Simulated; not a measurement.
# Band gap of CaH2O2 (Portlandite) from density functionals to GW

What gap does each level of theory give for CaH2O2 (Portlandite), and in what time?

Program: an electronic-structure code. Level of theory: density functionals, hybrids and G0W0, plane waves, PAW. Results are calculated unless marked as measured.

In doubt: masses and optical values from hybrid runs of this build are listed as unsure (step 7), which bears on the screening that GW takes from such a start.

### 1. The structure

The structure is trigonal, space group P-3m1 (No. 164). Conventional cell: a = 3.589 Å, b = 3.589 Å, c = 4.911 Å, α = 90.00°, β = 90.00°, γ = 120.00°. Ca has 6 O at 2.36 Å nearest. H has 1 O at 0.97 Å nearest. O has 1 H at 0.97 Å and 3 Ca at 2.36 Å nearest. Farther neighbours and most contacts between anions are not listed.

Geometry: measured cell, ions relaxed with PBEsol. The runs that relaxed it are not among those shown. The default PAW set here is soft_2. Its files were made with PBE.

### 2. LDA on the 12×12×6 mesh

This step: DFT, LDA, plane waves, PAW.

File input.yaml:

```yaml
crystal:
  lattice:
    - [3.589, 0.0, 0.0]
    - [-1.7945, 3.1081651742, 0.0]
    - [0.0, 0.0, 4.911]
  atoms:
    - { symbol: Ca, position: [0.0, 0.0, 0.0] }
    - { symbol: H, position: [0.3333333333, 0.6666666667, 0.5697504016] }
    - { symbol: H, position: [0.6666666667, 0.3333333333, 0.4302495984] }
    - { symbol: O, position: [0.3333333333, 0.6666666667, 0.7682643583] }
    - { symbol: O, position: [0.6666666667, 0.3333333333, 0.2317356417] }
kpoints:
  mp_grid: { grid: [12, 12, 6] }
  band_path:
    path:
      - [0.0, 0.0, 0.0]
      - [0.5, 0.0, 0.0]
      - [0.33333333, 0.33333333, 0.0]
      - [0.0, 0.0, 0.5]
      - [0.5, 0.0, 0.5]
      - [0.33333333, 0.33333333, 0.5]
    npoints: 1
hamiltonian:
  xc: lda
scf:
  occupations: { method: fixed }
  n_extra_bands: 5
output:
  eigenvalues: true
```

Run with:

```console
> dft run input.yaml --threads 3 --pin off --max-ram 92160MiB --backend cuda --events-out ev --progress --plain --runs-dir out --devices 1 --max-vram 13GiB
```

Numbers of over 12 decimals in the logs are rounded to 6 here.

The program printed:

```text
scf.n_extra_bands = 5 over 12 filled bands (N_el = 24.0): the run solves 17 bands
GPUs: using 1 of 1 available (devices: 1).
Engine: dft, x86_64-unknown-linux-gnu
Pseudopotentials: kind: paw
Pseudopotential: Ca, paw, valence charge 10, recommended cutoff 420 eV (normal), Ca.paw
Pseudopotential: H, paw, valence charge 1, recommended cutoff 420 eV (normal), H.paw
Pseudopotential: O, paw, valence charge 6, recommended cutoff 420 eV (normal), O.paw
Functional definition: SPW92
  exchange = slater_x
  correlation = pw_c
device memory: the entry about to start is reckoned to put 2.1 GiB on a device that reports 32.0 GiB free (of which the cap on the GPU budget leaves the run 13.0 GiB)
GPU FFT provider: cuFFT
GPU libraries: cuBLAS 13.8.2, cuFFT 12.4.0, cuSOLVER 12.3.4
Crystal: 5 atoms, lattice volume = 54.783 Å³
Basis set: ecut = 420 eV, 1055 PW (Γ)
Bands: 17, of which v1, the nominal top of the filled ones, is band 12 counted from 1 (11 counted from 0)
Symmetry: 12 space group operations
Space group: P-3m1 (ITA 164), of the structure as read, at distance tolerance 3.8e-5 Å
k-points: 100 of 864
Non-local potential: Ca, projectors of the file, l = 0: 3, l = 1: 2, l = 2: 2
Non-local potential: H, projectors of the file, l = 0: 2, l = 1: 1
Non-local potential: O, projectors of the file, l = 0: 2, l = 1: 2, l = 2: 1
PAW form: soft (Blöchl's): semilocal exchange-correlation on the pseudo side does not see the compensation charge
PAW frozen core: Ca, regenerated for the run's functional, and the local potential with it (the file was generated under x = pbe(κ = 0.804, μ = 0.219515), c = pbe(β = 0.066725))
PAW frozen core: O, regenerated for the run's functional, and the local potential with it (the file was generated under x = pbe(κ = 0.804, μ = 0.219515), c = pbe(β = 0.066725))
PAW one-centre angular grid: Ca, 110 points (default); XC on 64 Gauss nodes
PAW one-centre angular grid: H, 110 points (default); XC on 64 Gauss nodes
PAW one-centre angular grid: O, 110 points (default); XC on 64 Gauss nodes
Initial density: superposition of atomic densities (neutral atoms: chi_scale 0, normalization atom), corrected by the library's trained network
Initial wavefunctions: pseudopotential atomic-orbital guess
GPU buffer pool allocated for 20736 grid points (all kernels)
GPU transforms: local potential and band sums: pruned to the plane-wave sphere, on 24×24×36
Functional: x = slater, c = lda
SCF iter   1: F=—  HF=-2919.012160 eV  |F-HF|=—  |Δ(HF+E_count)|=         —  Δρ=1.30e-2  dr2=8.26e-2  ethr=1.77e-3  ⟨swp⟩=4.5  Hψ=8391  notcnv=0  defer=218
preconditioner: auto → none  [insulator: Δε(μ)=3.738 eV  Ē_g=16.636 eV  n_scr=8 (ndim 8)  ℏωp=23.5 eV  f_vac=0.055  ε∞_Penn≈3.0]
SCF iter   2: F=—  HF=-2918.993334 eV  |F-HF|=—  |Δ(HF+E_count)|=   1.88e-2  Δρ=8.29e-3  dr2=2.20e-2  ethr=3.44e-4  ⟨swp⟩=2.0  Hψ=3313  notcnv=0  defer=295
SCF iter   3: F=—  HF=-2918.987056 eV  |F-HF|=—  |Δ(HF+E_count)|=   6.28e-3  Δρ=2.55e-3  dr2=1.95e-3  ethr=9.17e-5  ⟨swp⟩=2.4  Hψ=2608  notcnv=0  defer=299
SCF iter   4: F=—  HF=-2918.986412 eV  |F-HF|=—  |Δ(HF+E_count)|=   6.44e-4  Δρ=4.48e-4  dr2=4.87e-5  ethr=8.14e-6  ⟨swp⟩=2.1  Hψ=2425  notcnv=0  defer=297
SCF iter   5: F=—  HF=-2918.986435 eV  |F-HF|=—  |Δ(HF+E_count)|=   2.27e-5  Δρ=8.21e-5  dr2=1.31e-6  ethr=2.03e-7  ⟨swp⟩=2.3  Hψ=2748  notcnv=0  defer=246
SCF iter   6: F=—  HF=-2918.986434 eV  |F-HF|=—  |Δ(HF+E_count)|=   5.01e-7  Δρ=2.40e-5  dr2=3.62e-7  ethr=4.17e-10  ⟨swp⟩=9.8  Hψ=10802  notcnv=0
SCF iter   7: F=-2918.986434 eV  HF=-2918.986434 eV  |F-HF|=1.38e-8  |Δ(HF+E_count)|=   1.44e-7  Δρ=7.51e-6  dr2=2.12e-8  ethr=4.17e-10  ⟨swp⟩=2.1  Hψ=6247  notcnv=0
SCF 1 converged in 7 iterations: F = -2918.986434 eV  dr2 = 2.12e-8
[...]
device memory: the entry about to start is reckoned to put 0.8 GiB on a device that reports 31.0 GiB free (of which the cap on the GPU budget leaves the run 13.0 GiB)
NSCF: frozen V_eff on 6 k-points
SCF converged after 7 iterations
Free energy (F): -2918.986434 eV
Harris-Foulkes:  -2918.986434 eV  (|F-HF|=1.38e-8)
Internal energy: -2918.986434 eV  (E = F + TS)
E sigma→0 (E₀):  -2918.986434 eV
Fermi energy:    2.528810 eV
--- Per-component energies (eV) ---
  E_band       = -210.895148
  E_kinetic    = 654.292476
  E_local      = -1674.974480  (includes V_loc(G=0)·N_el)
  E_nonlocal   = 170.343178
  E_hartree    = 580.304037
  E_xc         = -297.908026
  E_vxc        = -379.599730  (∫ρ·V_xc dr)
  E_paw        = -1112.202267  (= ΣΔE_a)
  E_vpaw       = -141.572123  (= ΣTr[D̂ρ^β])
  E_aug_tail   = 0.002673  (compensation charges beyond the density's cutoff)
  E_ewald      = -1239.321034
  E_core_change = 0.477009  (= ΣΔE_core)
  E_smearing   = -0.000000  (= −TS)
  E_closure    = -0.000000  (closes the sum)
  Σ components = -2918.986434   (vs F -2918.986434, Δ=0.00e0)
--- Band table (eV; the first three rows and the last of 100) ---
  k-point 0: bands = [... 8 lower, 1.3731, 1.3731, 2.5288, 2.5288, 6.4187, 9.9981, 10.3913, 10.3913, ... 1 higher]
  k-point 1: bands = [... 8 lower, 1.4047, 1.4047, 2.4848, 2.4848, 6.7225, 9.8707, 10.3486, 10.3486, ... 1 higher]
  k-point 2: bands = [... 8 lower, 1.4772, 1.4772, 2.3889, 2.3889, 7.4414, 9.6944, 10.2658, 10.2658, ... 1 higher]
  k-point 99: bands = [... 8 lower, 1.4311, 1.4311, 1.4741, 1.6795, 10.3346, 10.3346, 10.6349, 11.3449, ... 1 higher]
```

It took 5.5 s on 1 × NVIDIA H100 80GB HBM3 (shared by 6 runs) with 3 threads of AMD EPYC 7R13 (Zen 3), shared host; peak memory 0.82 GiB; 11 s of CPU time.

Numbers from this step:

- gap: 3.890 eV
- valence top at: Γ
- conduction bottom at: Γ
- least direct gap: 3.890 eV

Over mesh and listed points the gap is 3.890 eV, direct, at k = Γ.

### 3. PBEsol on the 12×12×6 mesh

Levels along a band path and on the mesh show where this functional puts the band edges.

This step: DFT, PBEsol, plane waves, PAW.

input.yaml, as its differences from that of step 2:

```diff
@@ -15,13 +15,10 @@
     path:
-      - [0.0, 0.0, 0.0]
-      - [0.5, 0.0, 0.0]
-      - [0.33333333, 0.33333333, 0.0]
-      - [0.0, 0.0, 0.5]
-      - [0.5, 0.0, 0.5]
-      - [0.33333333, 0.33333333, 0.5]
-    npoints: 1
+      - [[0.0, 0.0, 0.0], [0.5, 0.0, 0.0], [0.33333333, 0.33333333, 0.0], [0.0, 0.0, 0.0], [0.0, 0.0, 0.5], [0.5, 0.0, 0.5], [0.33333333, 0.33333333, 0.5], [0.0, 0.0, 0.5]]
+      - [[0.5, 0.0, 0.5], [0.5, 0.0, 0.0]]
+      - [[0.33333333, 0.33333333, 0.5], [0.33333333, 0.33333333, 0.0]]
+    npoints: 10
 hamiltonian:
-  xc: lda
+  xc: pbesol
 scf:
-  occupations: { method: fixed }
+  occupations: { method: fermi_dirac, width: 0.02 }
   n_extra_bands: 5
@@ -29 +26,5 @@
   eigenvalues: true
+  write_density: true
+  write_potential: true
+  elf: true
+  volumetric_format: npy
```

The program printed:

```text
[...]
GPUs: using 1 of 1 available (devices: 1).
[...]
GPU FFT provider: cuFFT
GPU libraries: cuBLAS 13.8.2, cuFFT 12.4.0, cuSOLVER 12.3.4
Crystal: 5 atoms, lattice volume = 54.783 Å³
Basis set: ecut = 420 eV, 1055 PW (Γ)
Bands: 17, of which v1, the nominal top of the filled ones, is band 12 counted from 1 (11 counted from 0)
Symmetry: 12 space group operations
[...]
k-points: 100 of 864
[...]
GPU buffer pool allocated for 20736 grid points (all kernels)
[...]
SCF iter   1: F=—  HF=-2951.269169 eV  |F-HF|=—  |Δ(HF+E_count)|=         —  Δρ=1.06e-2  dr2=4.85e-2  ethr=1.77e-3  ⟨swp⟩=8.0  Hψ=11278  notcnv=0
[...]
SCF iter   7: F=-2951.255211 eV  HF=-2951.255211 eV  |F-HF|=5.15e-9  |Δ(HF+E_count)|=   2.60e-7  Δρ=4.51e-6  dr2=8.54e-9  ethr=4.17e-10  ⟨swp⟩=6.9  Hψ=6819  notcnv=0
SCF 1 converged in 7 iterations: F = -2951.255211 eV  dr2 = 8.54e-9
[...]
NSCF: frozen V_eff on 93 k-points, pencils in batches of 32, up to order 76
SCF converged after 7 iterations
Free energy (F): -2951.255211 eV
[...]
Internal energy: -2951.255211 eV  (E = F + TS)
E sigma→0 (E₀):  -2951.255211 eV
Fermi energy:    4.813511 eV
[...]
--- Band table (eV; the first three rows and the last of 100) ---
  k-point 0: bands = [... 8 lower, 1.6393, 1.6393, 2.7835, 2.7835, 6.8110, 10.3418, 10.7348, 10.7348, ... 1 higher]
  k-point 1: bands = [... 8 lower, 1.6706, 1.6706, 2.7402, 2.7402, 7.1170, 10.2223, 10.6936, 10.6936, ... 1 higher]
  k-point 2: bands = [... 8 lower, 1.7421, 1.7421, 2.6459, 2.6459, 7.8449, 10.0623, 10.6135, 10.6135, ... 1 higher]
  k-point 99: bands = [... 8 lower, 1.6988, 1.6988, 1.7462, 1.9544, 10.6820, 10.6820, 10.9978, 11.6982, ... 1 higher]
```

It took 9.8 s on 1 × NVIDIA H100 80GB HBM3 (shared by 6 runs) with 3 threads; peak memory 0.9 GiB; 13 s of CPU time.

Numbers from this step:

```
filled bands         : 12
gap                  : 4.027 eV
valence top at       : Γ
conduction bottom at : Γ
least direct gap     : 4.027 eV
```

Over mesh and path the gap is 4.027 eV, direct, at k = Γ. PBEsol against LDA: 4.027 − 3.890 = +0.137 eV, with the same mesh, files and cutoff, and both edges at the same k points.

### 4. HSE06 on the 6×6×4 mesh

HSE06 mixes in a quarter of exact exchange at short range.

This step: DFT, HSE06, plane waves, PAW.

input.yaml, the sections that differ from step 3:

```yaml
kpoints:
  mp_grid: { grid: [6, 6, 4] }
  band_path:
    path:
      - [0.0, 0.0, 0.0]
      - [0.5, 0.0, 0.0]
      - [0.33333333, 0.33333333, 0.0]
      - [0.0, 0.0, 0.5]
      - [0.5, 0.0, 0.5]
      - [0.33333333, 0.33333333, 0.5]
    npoints: 1
hamiltonian:
  xc: hse06
scf:
  occupations: { method: fixed }
  n_extra_bands: 5
# crystal, output: as in step 3
```

The program printed:

```text
[...]
GPUs: using 1 of 1 available (devices: 1).
[...]
davidson cushion auto → on  (no smearing: the cushion is to keep the highest requested band from converging to the state above it; pin scf.eigensolver.cushion to override)
[...]
GPU FFT provider: cuFFT
GPU libraries: cuBLAS 13.8.2, cuFFT 12.4.0, cuSOLVER 12.3.4
Crystal: 5 atoms, lattice volume = 54.783 Å³
Basis set: ecut = 420 eV, 1055 PW (Γ)
[...]
Fermi energy:    1.627068 eV
[...]
--- Band table (eV; the first three rows and the last of 24) ---
  k-point 0: bands = [... 8 lower, 0.4510, 0.4510, 1.6271, 1.6271, 7.5490, 11.4287, 11.7862, 11.8983, ... 1 higher]
  k-point 1: bands = [... 8 lower, 0.5229, 0.5229, 1.5331, 1.5331, 8.2155, 11.1293, 11.7998, 11.7998, ... 1 higher]
  k-point 2: bands = [... 8 lower, 0.6107, 0.6107, 1.4236, 1.4236, 9.1551, 10.8686, 11.7061, 11.7061, ... 1 higher]
  k-point 23: bands = [... 8 lower, 0.5297, 0.5297, 0.5370, 0.7799, 11.7754, 11.7754, 12.1711, 12.7064, ... 1 higher]
[key lines of the parts left out:]
Free energy (F): -2988.479013 eV
```

Run time: 32 s. Hardware: 1 × NVIDIA H100 80GB HBM3 (shared by 6 runs) with 3 threads; peak memory 1.3 GiB; 25 s of CPU time.

Numbers from this step:

```yaml
gap: 5.922 eV
valence_top_at: Γ
conduction_bottom_at: Γ
least_direct_gap: 5.922 eV
exact_exchange_fraction: 0.25
```

Over mesh and listed points the gap is 5.922 eV, direct, at k = Γ. HSE06 against PBEsol: 5.922 − 4.027 = +1.895 eV. The runs also differ in mesh (12×12×6 and 6×6×4), so how much of this comes from the functional alone is not known.

### 5. PBE0 on the 6×6×4 mesh

PBE0 mixes in a quarter of exact exchange at all distances.

This step: DFT, PBE0, plane waves, PAW.

input.yaml, as its differences from that of step 4:

```diff
@@ -23,3 +23,3 @@
 hamiltonian:
-  xc: hse06
+  xc: pbe0
 scf:
@@ -29,5 +29 @@
   eigenvalues: true
-  write_density: true
-  write_potential: true
-  elf: true
-  volumetric_format: npy
```

The program printed:

```text
[...]
GPUs: using 1 of 1 available (devices: 1).
[...]
GPU FFT provider: cuFFT
GPU libraries: cuBLAS 13.8.2, cuFFT 12.4.0, cuSOLVER 12.3.4
Crystal: 5 atoms, lattice volume = 54.783 Å³
Basis set: ecut = 420 eV, 1055 PW (Γ)
Bands: 17, of which v1, the nominal top of the filled ones, is band 12 counted from 1 (11 counted from 0)
Symmetry: 12 space group operations
[...]
k-points: 24 of 144
[...]
Fermi energy:    1.224573 eV
[...]
--- Band table (eV; the first three rows and the last of 24) ---
  k-point 0: bands = [... 8 lower, 0.0330, 0.0330, 1.2246, 1.2246, 7.8841, 11.8121, 12.1312, 12.2842, ... 1 higher]
  k-point 1: bands = [... 8 lower, 0.1057, 0.1057, 1.1282, 1.1282, 8.5583, 11.5033, 12.1843, 12.1843, ... 1 higher]
  k-point 2: bands = [... 8 lower, 0.1946, 0.1946, 1.0160, 1.0160, 9.5074, 11.2386, 12.0893, 12.0893, ... 1 higher]
  k-point 23: bands = [... 8 lower, 0.1104, 0.1104, 0.1177, 0.3611, 12.1530, 12.1530, 12.5624, 13.0825, ... 1 higher]
[key lines of the parts left out:]
Free energy (F): -2988.909339 eV
```

Wall time 27 s (1 × NVIDIA H100 80GB HBM3 (shared by 6 runs) with 3 threads); peak memory 1.3 GiB; 29 s of CPU time.

This step gave:

- gap: 6.659 eV
- valence top at: Γ
- conduction bottom at: Γ
- least direct gap: 6.659 eV
- exact-exchange fraction: 0.25

Over mesh and listed points the gap is 6.659 eV, direct, at k = Γ. PBE0 against HSE06: 6.659 − 5.922 = +0.737 eV, with the same mesh, files and cutoff, and both edges at the same k points.

### 6. G0W0@PBEsol, 6×6×4 mesh, 351 empty bands, screening to 200 eV

G0W0 replaces the xc potential by a self-energy built once from the orbitals of the start. Levels are corrected in the window of bands that the input names, at points of the mesh.

This step: G0W0 on PBEsol, plane waves, PAW.

input.yaml, as its differences from that of step 5:

```diff
@@ -13,17 +13,11 @@
   mp_grid: { grid: [6, 6, 4] }
-  band_path:
-    path:
-      - [0.0, 0.0, 0.0]
-      - [0.5, 0.0, 0.0]
-      - [0.33333333, 0.33333333, 0.0]
-      - [0.0, 0.0, 0.5]
-      - [0.5, 0.0, 0.5]
-      - [0.33333333, 0.33333333, 0.5]
-    npoints: 1
 hamiltonian:
-  xc: pbe0
+  xc: pbesol
 scf:
   occupations: { method: fixed }
-  n_extra_bands: 5
-output:
-  eigenvalues: true
+gw:
+  n_empty_bands: 351
+  ecut_chi: 200.0
+  qp_bands: [v2, c2]
+  qp_kpoints: band_edges
+  screening: { model: contour_deformation }
```

The program printed:

```text
GPUs: using 1 of 1 available (devices: 1).
[...]
GPU FFT provider: cuFFT
GPU libraries: cuBLAS 13.8.2, cuFFT 12.4.0, cuSOLVER 12.3.4
Crystal: 5 atoms, lattice volume = 54.783 Å³
Basis set: ecut = 420 eV, 1055 PW (Γ)
Bands: 17, of which v1, the nominal top of the filled ones, is band 12 counted from 1 (11 counted from 0)
Symmetry: 12 space group operations
[...]
k-points: 24 of 144
[...]
1    14     10.1415    -6.5831    -4.6697   -13.2978  0.8302    12.2402    12.1865  root
[...]
22    11      1.6215   -24.2683     4.2087   -18.2646  0.7637    -0.2304    -0.1736  root
    22    12      2.3638   -25.5060     4.2575   -19.4765  0.7659     0.5417     0.5917  root
    22    13     10.0368    -6.5703    -4.3984   -12.8303  0.8292    11.9430    11.8984  root
    22    14     10.1842    -7.9052    -4.3911   -14.1874  0.8236    12.1196    12.0753  root
[key lines of the parts left out:]
SCF converged after 7 iterations
Free energy (F): -2951.254972 eV
Fermi energy:    2.783506 eV
```

It took 59 s on 1 × NVIDIA H100 80GB HBM3 (shared by 6 runs) with 3 threads; peak memory 1.7 GiB.

Numbers from this step:

```yaml
bands_summed: 363
rpa_eps_infinity_on_this_mesh_eigenvalues: 2.458, 2.661, 2.661
plane_waves_in_the_screening_matrix: 329
g0w0_gap_over_the_corrected_points: 6.698 eV
k_of_the_valence_top: 0, 0, 0
k_of_the_conduction_bottom: 0, 0, 0
starting_gap_on_the_mesh: 4.027 eV
z_at_the_valence_top: 0.7668
z_at_the_conduction_bottom: 0.8497
least_direct_g0w0_gap_over_the_corrected_points: 6.698 eV
```

Over 20 of 24 irreducible mesh points the G0W0 gap is 6.698 eV, direct, at k = Γ. The PBEsol gap of this run on the mesh is 4.027 eV. The two states that bound the G0W0 gap lie that far apart at the start, so the correction of the gap is 6.698 − 4.027 = +2.671 eV.

### 7. G0W0@HSE06, 6×6×4 mesh, 163 empty bands, screening to 120 eV

This step: G0W0 on HSE06, plane waves, PAW.

input.yaml, as its differences from that of step 6:

```diff
@@ -14,3 +14,3 @@
 hamiltonian:
-  xc: pbesol
+  xc: hse06
 scf:
@@ -18,4 +18,4 @@
 gw:
-  n_empty_bands: 351
-  ecut_chi: 200.0
+  n_empty_bands: 163
+  ecut_chi: 120
   qp_bands: [v2, c2]
```

The program printed:

```text
GPUs: using 1 of 1 available (devices: 1).
[...]
GPU FFT provider: cuFFT
GPU libraries: cuBLAS 13.8.2, cuFFT 12.4.0, cuSOLVER 12.3.4
Crystal: 5 atoms, lattice volume = 54.783 Å³
Basis set: ecut = 420 eV, 1055 PW (Γ)
Bands: 17, of which v1, the nominal top of the filled ones, is band 12 counted from 1 (11 counted from 0)
Symmetry: 12 space group operations
[...]
k-points: 24 of 144
[...]
1    13      8.2155    -6.0514    -3.1106    -9.9934  0.8767     9.0505     9.0469  root
     1    14     11.1293    -5.7884    -3.8063   -11.0955  0.8696    12.6458    12.6302  root
[...]
22    11      0.4516   -24.6580     3.7840   -19.9372  0.8103    -0.4937    -0.4852  root
    22    12      1.1872   -25.7034     3.8415   -21.0041  0.8116     0.3228     0.3294  root
    22    13     10.9768    -5.9138    -3.6055   -10.9061  0.8680    12.3771    12.3635  root
    22    14     11.1623    -7.2862    -3.6544   -12.4513  0.8623    12.6887    12.6729  root
[key lines of the parts left out:]
Free energy (F): -2988.479013 eV
Fermi energy:    1.627068 eV
```

The job ended after 55 s (1 × NVIDIA H100 80GB HBM3 (shared by 6 runs) with 3 threads; peak memory 1.5 GiB).

Numbers from this step:

- bands summed: 175
- RPA ε∞ on this mesh (eigenvalues): 2.138, 2.219, 2.219
- plane waves in the screening matrix: 183
- G0W0 gap over the corrected points: 7.459 eV
- k of the valence top: 0, 0, 0
- k of the conduction bottom: 0, 0, 0
- starting gap on the mesh: 5.922 eV
- Z at the valence top: 0.8121
- Z at the conduction bottom: 0.8804
- least direct G0W0 gap over the corrected points: 7.459 eV

Over 20 of 24 irreducible mesh points the G0W0 gap is 7.459 eV, direct, at k = Γ. The HSE06 gap of this run on the mesh is 5.922 eV. The two states that bound the G0W0 gap lie that far apart at the start, so the correction of the gap is 7.459 − 5.922 = +1.537 eV. G0W0@HSE06 against G0W0@PBEsol with 175 bands (a further run, in the table below): 7.459 − 6.525 = +0.934 eV, with the same mesh, files and cutoffs, and both edges at the same k points.

(Part 1 of 2 ends here.)

[Paths, hosts, dates, memory and timing lines, banners, echoed tables and standing remarks are left out of the program output.]

[Logs are printed without paths, hosts, clocks, repeated set-up lines and the standing remarks that a program may print on its own settings, such as how far it seeks lower states.]

[Runs of the session that timed out or met a known fault of the program may be left out.]

[Cells called generated may have been cut or substituted from an entry of the Crystallography Open Database or the Materials Project.]

[Hosts, paths, dates, database ids (printed as entryN), source tags and the programs' standing remarks are cut or masked in the printed files.]

[Where an RPA ε∞ is given, it is that of the G0W0 mesh and is not shown converged in it. Names of k-points follow the symmetry that the program found, which can be lower than the space group named. Band edges on a path are those of the sampled points; other points can move an edge, and change direct to indirect where valleys lie close.]

[Hybrid gaps are those of their k-mesh and are not shown converged in it.]
